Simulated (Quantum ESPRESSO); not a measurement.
# CdS (Hawleyite): phonons by level of theory, part 6 of 7

Aim: how far do the phonons of CdS (Hawleyite) hang on the functional and the potentials?

Quantum ESPRESSO 7.5; DFT LDA, scalar-relativistic, plane waves, PseudoDojo norm-conserving pseudopotentials.

So far, highest optical zone-centre mode (no LO-TO term) (cm⁻¹): step 6 (modes with the sum rule) 244; step 18 (PBE D3(BJ) GBRV ultrasoft, cell volume +5.1 %, cutoff 40 Ry) 233; step 23 (Wu-Cohen GBRV ultrasoft, cell volume +4.0 %, cutoff 40 Ry) 234.

## Step 27: Ground state, vdW-DF-cx, GBRV ultrasoft

Level of this step: DFT vdW-DF-cx, scalar-relativistic, plane waves, GBRV ultrasoft pseudopotentials (Quantum ESPRESSO).

File scf.in:

```
 &control
    calculation='scf',
    prefix='x',
    outdir='./tmp',
    pseudo_dir='./pseudo',
    tprnfor=.true.,
    tstress=.true.,
 /
 &system
    ibrav=0,
    nat=2,
    ntyp=2,
    ecutwfc=40.0,
    ecutrho=240.0,
    input_dft='vdw-df-cx',
    occupations='fixed',
    nbnd=11,
 /
 &electrons
    conv_thr=1.0d-12,
    mixing_beta=0.7,
    electron_maxstep=100,
 /
ATOMIC_SPECIES
 Cd    112.4140  Cd.upf
 S      32.0600  S.upf
CELL_PARAMETERS angstrom
    -2.924313314    0.000000000    2.924313314
     0.000000000    2.924313314    2.924313314
    -2.924313314    2.924313314    0.000000000
ATOMIC_POSITIONS crystal
 Cd     0.000000000   0.000000000   0.000000000
 S      0.250000000   0.250000000   0.250000000
K_POINTS automatic
 8 8 8 0 0 0
```

The run is started by

```console
$ OMP_NUM_THREADS=1 mpirun -n 4 pw.x -nk 4 -in scf.in > scf.out
```

What it wrote:

```text
[banners, grids, parts of the stress and lines that vanish by symmetry left out]
[banner, memory and clock lines left out]
Program PWSCF v.7.5

[...]
Exchange-correlation= VDW-DF-CX
                           (   1   4  27   0   1   0   0)
[...]
kinetic-energy cutoff     =      40.0000  Ry
     charge density cutoff     =     240.0000  Ry
     scf convergence threshold =      1.0E-12
[...]
Exchange-correlation= VDW-DF-CX
                           (   1   4  27   0   1   0   0)
[...]
24 Sym. Ops. (no inversion) found
[...]
number of k points=    29
[...]
End of self-consistent calculation
[...]
highest occupied, lowest unoccupied level (ev):     5.4373    6.4106
!    total energy              =    -138.74455463 Ry
[...]
convergence has been achieved in  17 iterations
[...]
atom    1 type  1   force =     0.00000000   -0.00000000    0.00000000
     atom    2 type  2   force =     0.00000000    0.00000000   -0.00000000
     Total force =     0.000000     Total SCF correction =     0.000000
[...]
total   stress  (Ry/bohr**3)                   (kbar)     P=        0.49
[...]
XML data file, charge density, pseudopotentials, collected wavefunctions
```

The job ended after 23 s (4 MPI ranks of Arm Neoverse V1, shared host).

This step gave:

| Item | Value |
| --- | --- |
| pressure | 0.04900 GPa |
| gap on the k-mesh | 0.9733 eV |

## Step 28: Zone-centre response, vdW-DF-cx, GBRV ultrasoft

It starts from a fresh copy of the ground state of step 27.

File ph.in:

```
phonons
 &inputph
    prefix='x',
    outdir='./tmp',
    fildyn='g.dyn',
    tr2_ph=1.0d-18,
    epsil=.true.,
 /
0.000000000000 0.000000000000 0.000000000000
```

The run is started by

```console
$ OMP_NUM_THREADS=1 mpirun -n 4 ph.x -nk 4 -in ph.in > ph.out
```

What it wrote:

```text
[banners, grids, parts of the stress and lines that vanish by symmetry left out]
[banner, memory and clock lines left out]
Program PHONON v.7.5

[...]
Exchange-correlation= VDW-DF-CX
                           (   1   4  27   0   1   0   0)
[...]
kinetic-energy cut-off    =      40.0000  Ry
     charge density cut-off    =     240.0000  Ry
     convergence threshold     =      1.0E-18
[...]
Exchange-correlation= VDW-DF-CX
                           (   1   4  27   0   1   0   0)
[...]
q = (   0.0000000   0.0000000   0.0000000 )
     25 Sym.Ops. (with q -> -q+G )
     G cutoff =  371.3018  (  21187 G-vectors)     FFT grid: ( 40, 40, 40)
     G cutoff =  247.5345  (  11575 G-vectors)  smooth grid: ( 32, 32, 32)
     number of k points=    29
[...]
Mode symmetry, T_d (-43m)  point group:
[...]
Dielectric constant
[...]
End of electric fields calculation
          Dielectric constant in cartesian axis
[...]
Ey  (       -0.00000        2.23792        0.00000 )
      Ez  (       -0.00000        0.00000        2.23792 )
           atom    2  S     Mean Z*:       -2.25189
      Ex  (       -2.25189        0.00000       -0.00000 )
      Ey  (        0.00000       -2.25189       -0.00000 )
      Ez  (       -0.00000       -0.00000       -2.25189 )
          Effective charges Sum: Mean:       -0.01397
[...]
Effective charges (d Force / dE) in cartesian axis with asr applied:
           atom    1  Cd    Mean Z*:        2.24491
[...]
atom    2  S     Mean Z*:       -2.24491
[...]
q = (    0.000000000   0.000000000   0.000000000 )
[...]
freq (    1) =       0.510288 [THz] =      17.021382 [cm-1]
     freq (    2) =       0.510288 [THz] =      17.021382 [cm-1]
     freq (    3) =       0.510288 [THz] =      17.021382 [cm-1]
     freq (    4) =       7.012059 [THz] =     233.897126 [cm-1]
     freq (    5) =       7.012059 [THz] =     233.897126 [cm-1]
     freq (    6) =       7.012059 [THz] =     233.897126 [cm-1]
[...]
Mode symmetry, T_d (-43m)  point group:
     freq (   1-   3) =         17.0  [cm-1]   --> T_2  G_15 P_4   I+R
     freq (   4-   6) =        233.9  [cm-1]   --> T_2  G_15 P_4   I+R
```

Elapsed: 2 min, on 4 MPI ranks.

This step gave:

- miss of the charge sum rule: 0.01397 e
- largest acoustic frequency at the zone centre before the sum rule: 17.02 cm⁻¹
- highest optical zone-centre mode (no LO-TO term): 233.9 cm⁻¹
- lowest optical zone-centre mode: 233.9 cm⁻¹
- mean high-frequency dielectric constant: 7.177
- largest Born charge in size (third of the trace): 2.252 e

Born charge (rows field, columns displacement), before the sum rule (e), principal values of the symmetric part by kind of site:

| atom | atoms with these values | low | middle | high | mean |
| --- | --- | --- | --- | --- | --- |
| Cd1 | 1 | 2.24 | 2.24 | 2.24 | 2.24 |
| S2 | 1 | -2.25 | -2.25 | -2.25 | -2.25 |

In full for S2:

```
-2.25  0.00  0.00
 0.00 -2.25  0.00
 0.00  0.00 -2.25
```

The acoustic modes at Γ come out as far as 17.0 cm⁻¹ from zero, where they should vanish, a sizeable error of basis and grid or of the response kernel of this functional; the Born charges miss their sum rule by 0.014 e, which is good.

## Step 29: Zone-centre analysis, vdW-DF-cx, GBRV ultrasoft

File dynmat.in:

```
 &input
    fildyn='g.dyn',
    asr='simple',
    fileig='dynmat.eig',
    lperm=.true.,
 /
```

The run is started by

```console
$ dynmat.x -in dynmat.in > dynmat.out
```

What it wrote:

```text
[banners, grids, parts of the stress and lines that vanish by symmetry left out]
[banner, memory and clock lines left out]
Program DYNMAT v.7.5

     Reading Dynamical Matrix from file g.dyn
     ...Force constants read
     ...epsilon and Z* read
     A direction for q was not specified:TO-LO splitting will be absent

     Polarizability (A^3 units)
     multiply by 0.326899 for Clausius-Mossotti correction
        24.585560   -0.000000    0.000000
        -0.000000   24.585560    0.000000
[...]
IR activities are in (D/A)^2/amu units

# mode   [cm-1]    [THz]      IR
    1     -0.00   -0.0000    0.0000
    2     -0.00   -0.0000    0.0000
    3      0.00    0.0000    0.0000
    4    231.77    6.9482    4.6609
    5    231.77    6.9482    4.6609
    6    231.77    6.9482    4.6609

Electronic dielectric permittivity tensor (relative, adimensional)
[...]
... with zone-center polar mode contributions
[...]
-0.000000   10.877295    0.000000
        -0.000000    0.000000   10.877295
```

Elapsed: 0.47 s, on 1 thread.

This step gave:

```yaml
highest_optical_zone_centre_mode_no_lo_to_term: 231.8 cm⁻¹
lowest_optical_zone_centre_mode: 231.8 cm⁻¹
mean_static_dielectric_constant: 10.88
```

Unit eigenvectors of the mass-weighted matrix after the sum rule; no LO-TO term. Modes at Γ, with each element's share of the kinetic energy:

| mode | frequency (cm⁻¹) | symmetry | Cd % | S % |
| --- | --- | --- | --- | --- |
| 1 | 0.0 | acoustic | 78 | 22 |
| 2 | 0.0 | acoustic | 78 | 22 |
| 3 | 0.0 | acoustic | 78 | 22 |
| 4 | 231.8 | T2 | 22 | 78 |
| 5 | 231.8 | T2 | 22 | 78 |
| 6 | 231.8 | T2 | 22 | 78 |

With vdW-DF-cx and GBRV ultrasoft the highest optical mode lies at 232 cm⁻¹, -5.0 % from the first level, in a cell 4.7 % larger.

## Step 30: A frozen mode, vdW-DF-cx, GBRV ultrasoft

The atoms are moved along one mode, by 0.015 Å at most in any Cartesian component, and the restoring forces give its frequency without the response code: a check of the response kernel of this functional.

File frozen.in:

```
 &control
    calculation='scf',
    prefix='x',
    outdir='./tmp',
    pseudo_dir='./pseudo',
    tprnfor=.true.,
 /
 &system
    ibrav=0,
    nat=2,
    ntyp=2,
    ecutwfc=40.0,
    ecutrho=240.0,
    input_dft='vdw-df-cx',
    occupations='fixed',
    nbnd=11,
 /
 &electrons
    conv_thr=1.0d-11,
    mixing_beta=0.7,
    electron_maxstep=100,
 /
ATOMIC_SPECIES
 Cd    112.4140  Cd.upf
 S      32.0600  S.upf
CELL_PARAMETERS angstrom
    -2.924313314    0.000000000    2.924313314
     0.000000000    2.924313314    2.924313314
    -2.924313314    2.924313314    0.000000000
ATOMIC_POSITIONS crystal
 Cd    -0.000731483  -0.000731483   0.000731483
 S      0.252564705   0.252564705   0.247435295
K_POINTS automatic
 8 8 8 0 0 0
```

The run is started by

```console
$ OMP_NUM_THREADS=1 mpirun -n 4 pw.x -nk 4 -in frozen.in > frozen.out
```

What it wrote:

```text
[banners, grids, parts of the stress and lines that vanish by symmetry left out]
[banner, memory and clock lines left out]
Program PWSCF v.7.5

[...]
Exchange-correlation= VDW-DF-CX
                           (   1   4  27   0   1   0   0)
[...]
kinetic-energy cutoff     =      40.0000  Ry
     charge density cutoff     =     240.0000  Ry
     scf convergence threshold =      1.0E-11
[...]
Exchange-correlation= VDW-DF-CX
                           (   1   4  27   0   1   0   0)
[...]
4 Sym. Ops. (no inversion) found
[...]
number of k points=    95
[...]
c_bands:  1 eigenvalues not converged
[...]
End of self-consistent calculation
[...]
highest occupied, lowest unoccupied level (ev):     5.4425    6.4111
!    total energy              =    -138.74448737 Ry
[...]
convergence has been achieved in  12 iterations
[...]
atom    1 type  1   force =    -0.00000000   -0.00000000    0.00369333
     atom    2 type  2   force =     0.00000000    0.00000000   -0.00369333
     Total force =     0.005223     Total SCF correction =     0.000002

     XML data file, charge density, pseudopotentials, collected wavefunctions
```

Wall time 26 s (4 MPI ranks); 1.7 min of CPU time.

This step gave:

- gap on the k-mesh: 0.9686 eV
- frequency from the forces: 231.7 cm⁻¹
- frequency from linear response: 231.8 cm⁻¹

The forces give 231.7 cm⁻¹ against 231.8 cm⁻¹ from linear response after the sum rule and 233.9 cm⁻¹ before it.

## Step 31: Relaxing the cell and atoms, LDA, JTH PAW

The potential files change with the level, under the same file names as before.

This step: DFT LDA, scalar-relativistic, plane waves, JTH PAW pseudopotentials (Quantum ESPRESSO 7.5).

File relax.in:

```
 &control
    calculation='vc-relax',
    prefix='x',
    outdir='./tmp',
    pseudo_dir='./pseudo',
    tprnfor=.true.,
    tstress=.true.,
    forc_conv_thr=2.0d-05,
    etot_conv_thr=1.0d-07,
    nstep=40,
 /
 &system
    ibrav=0,
    nat=2,
    ntyp=2,
    ecutwfc=48,
    ecutrho=240.0,
    occupations='fixed',
    nbnd=11,
 /
 &electrons
    conv_thr=1.0d-11,
    mixing_beta=0.7,
    electron_maxstep=100,
 /
 &ions
 /
 &cell
    press_conv_thr=0.2,
 /
ATOMIC_SPECIES
 Cd    112.4140  Cd.upf
 S      32.0600  S.upf
CELL_PARAMETERS angstrom
    -2.879839326    0.000000000    2.879839326
     0.000000000    2.879839326    2.879839326
    -2.879839326    2.879839326    0.000000000
ATOMIC_POSITIONS crystal
 Cd     0.000000000   0.000000000   0.000000000
 S      0.250000000   0.250000000   0.250000000
K_POINTS automatic
 8 8 8 0 0 0
```

The run is started by

```console
$ OMP_NUM_THREADS=1 mpirun -n 4 pw.x -nk 4 -in relax.in > relax.out
```

What it wrote:

```text
[banners, grids, parts of the stress and lines that vanish by symmetry left out]
[banner, memory and clock lines left out]
Program PWSCF v.7.5

[...]
kinetic-energy cutoff     =      48.0000  Ry
     charge density cutoff     =     240.0000  Ry
     scf convergence threshold =      1.0E-11
[...]
energy convergence thresh.=      1.0E-07
     force convergence thresh. =      2.0E-05
     press convergence thresh. =      2.0E-01
     Exchange-correlation= SLA PW NOGX NOGC
                           (   1   4   0   0   0   0   0)
[...]
24 Sym. Ops. (no inversion) found
[...]
number of k points=    29
[...]
c_bands:  3 eigenvalues not converged
     c_bands:  3 eigenvalues not converged
     c_bands:  1 eigenvalues not converged
[...]
End of self-consistent calculation
[...]
highest occupied, lowest unoccupied level (ev):     6.1893    7.1112
[...]
press convergence thresh. =      2.0E-01
     Exchange-correlation= SLA PW NOGX NOGC
                           (   1   4   0   0   0   0   0)
[...]
24 Sym. Ops. (no inversion) found
[...]
number of k points=    29
[...]
c_bands:  1 eigenvalues not converged
[...]
c_bands:  5 eigenvalues not converged
     c_bands:  2 eigenvalues not converged
[...]
End of self-consistent calculation
[...]
highest occupied, lowest unoccupied level (ev):     6.2282    7.1557
!    total energy              =    -435.65768865 Ry
[...]
convergence has been achieved in  14 iterations
[...]
atom    1 type  1   force =     0.00000000   -0.00000000    0.00000000
     atom    2 type  2   force =    -0.00000000    0.00000000   -0.00000000
     Total force =     0.000000     Total SCF correction =     0.000000
[...]
total   stress  (Ry/bohr**3)                   (kbar)     P=        0.03
[...]
XML data file, charge density, pseudopotentials, collected wavefunctions
```

Wall time 40 s (4 MPI ranks); 2.7 min of CPU time.

Little changed from the start: no atom moved by 0.005 Å and no cell edge by 0.1 %.

This step gave:

```
volume per atom   : 23.82 Å³
pressure          : 0.003000 GPa
gap on the k-mesh : 0.9275 eV
```

The volume changes by -0.3 % from the cell with which this run began.

## Step 32: Ground state, LDA, JTH PAW

Changes to scf.in since step 27:

```diff
@@ -13,4 +13,3 @@
     ecutwfc=40.0,
-    ecutrho=240.0,
-    input_dft='vdw-df-cx',
+    ecutrho=200.0,
     occupations='fixed',
@@ -27,5 +26,5 @@
 CELL_PARAMETERS angstrom
-    -2.924313314    0.000000000    2.924313314
-     0.000000000    2.924313314    2.924313314
-    -2.924313314    2.924313314    0.000000000
+    -2.877164243    0.000000000    2.877164243
+     0.000000000    2.877164243    2.877164243
+    -2.877164243    2.877164243    0.000000000
 ATOMIC_POSITIONS crystal
```

The run is started by

```console
$ OMP_NUM_THREADS=1 mpirun -n 4 pw.x -nk 4 -in scf.in > scf.out
```

What it wrote:

```text
[banners, grids, parts of the stress and lines that vanish by symmetry left out]
[banner, memory and clock lines left out]
Program PWSCF v.7.5

[...]
kinetic-energy cutoff     =      40.0000  Ry
     charge density cutoff     =     200.0000  Ry
     scf convergence threshold =      1.0E-12
[...]
Exchange-correlation= SLA PW NOGX NOGC
                           (   1   4   0   0   0   0   0)
[...]
24 Sym. Ops. (no inversion) found
[...]
number of k points=    29
[...]
c_bands:  1 eigenvalues not converged
[...]
c_bands:  2 eigenvalues not converged
[...]
End of self-consistent calculation
[...]
highest occupied, lowest unoccupied level (ev):     6.2283    7.1557
!    total energy              =    -435.65735369 Ry
[...]
convergence has been achieved in  11 iterations
[...]
atom    1 type  1   force =     0.00000000   -0.00000000    0.00000000
     atom    2 type  2   force =     0.00000000    0.00000000    0.00000000
     Total force =     0.000000     Total SCF correction =     0.000000
[...]
total   stress  (Ry/bohr**3)                   (kbar)     P=        0.43
[...]
XML data file, charge density, pseudopotentials, collected wavefunctions
```

It took 5.6 s on 4 MPI ranks; 22 s of CPU time.

This step gave:

```
pressure          : 0.04300 GPa
gap on the k-mesh : 0.9274 eV
```

[end of part 6 of 7]

[Host names and launcher messages were left out of these logs when they were recorded.]

[Logs are printed without paths, hosts, clocks, repeated set-up lines and the standing remarks that a program may print on its own settings, such as how far it seeks lower states.]

[Hosts, paths, dates, database ids (printed as entryN), source tags and the programs' standing remarks are cut or masked in the printed files.]
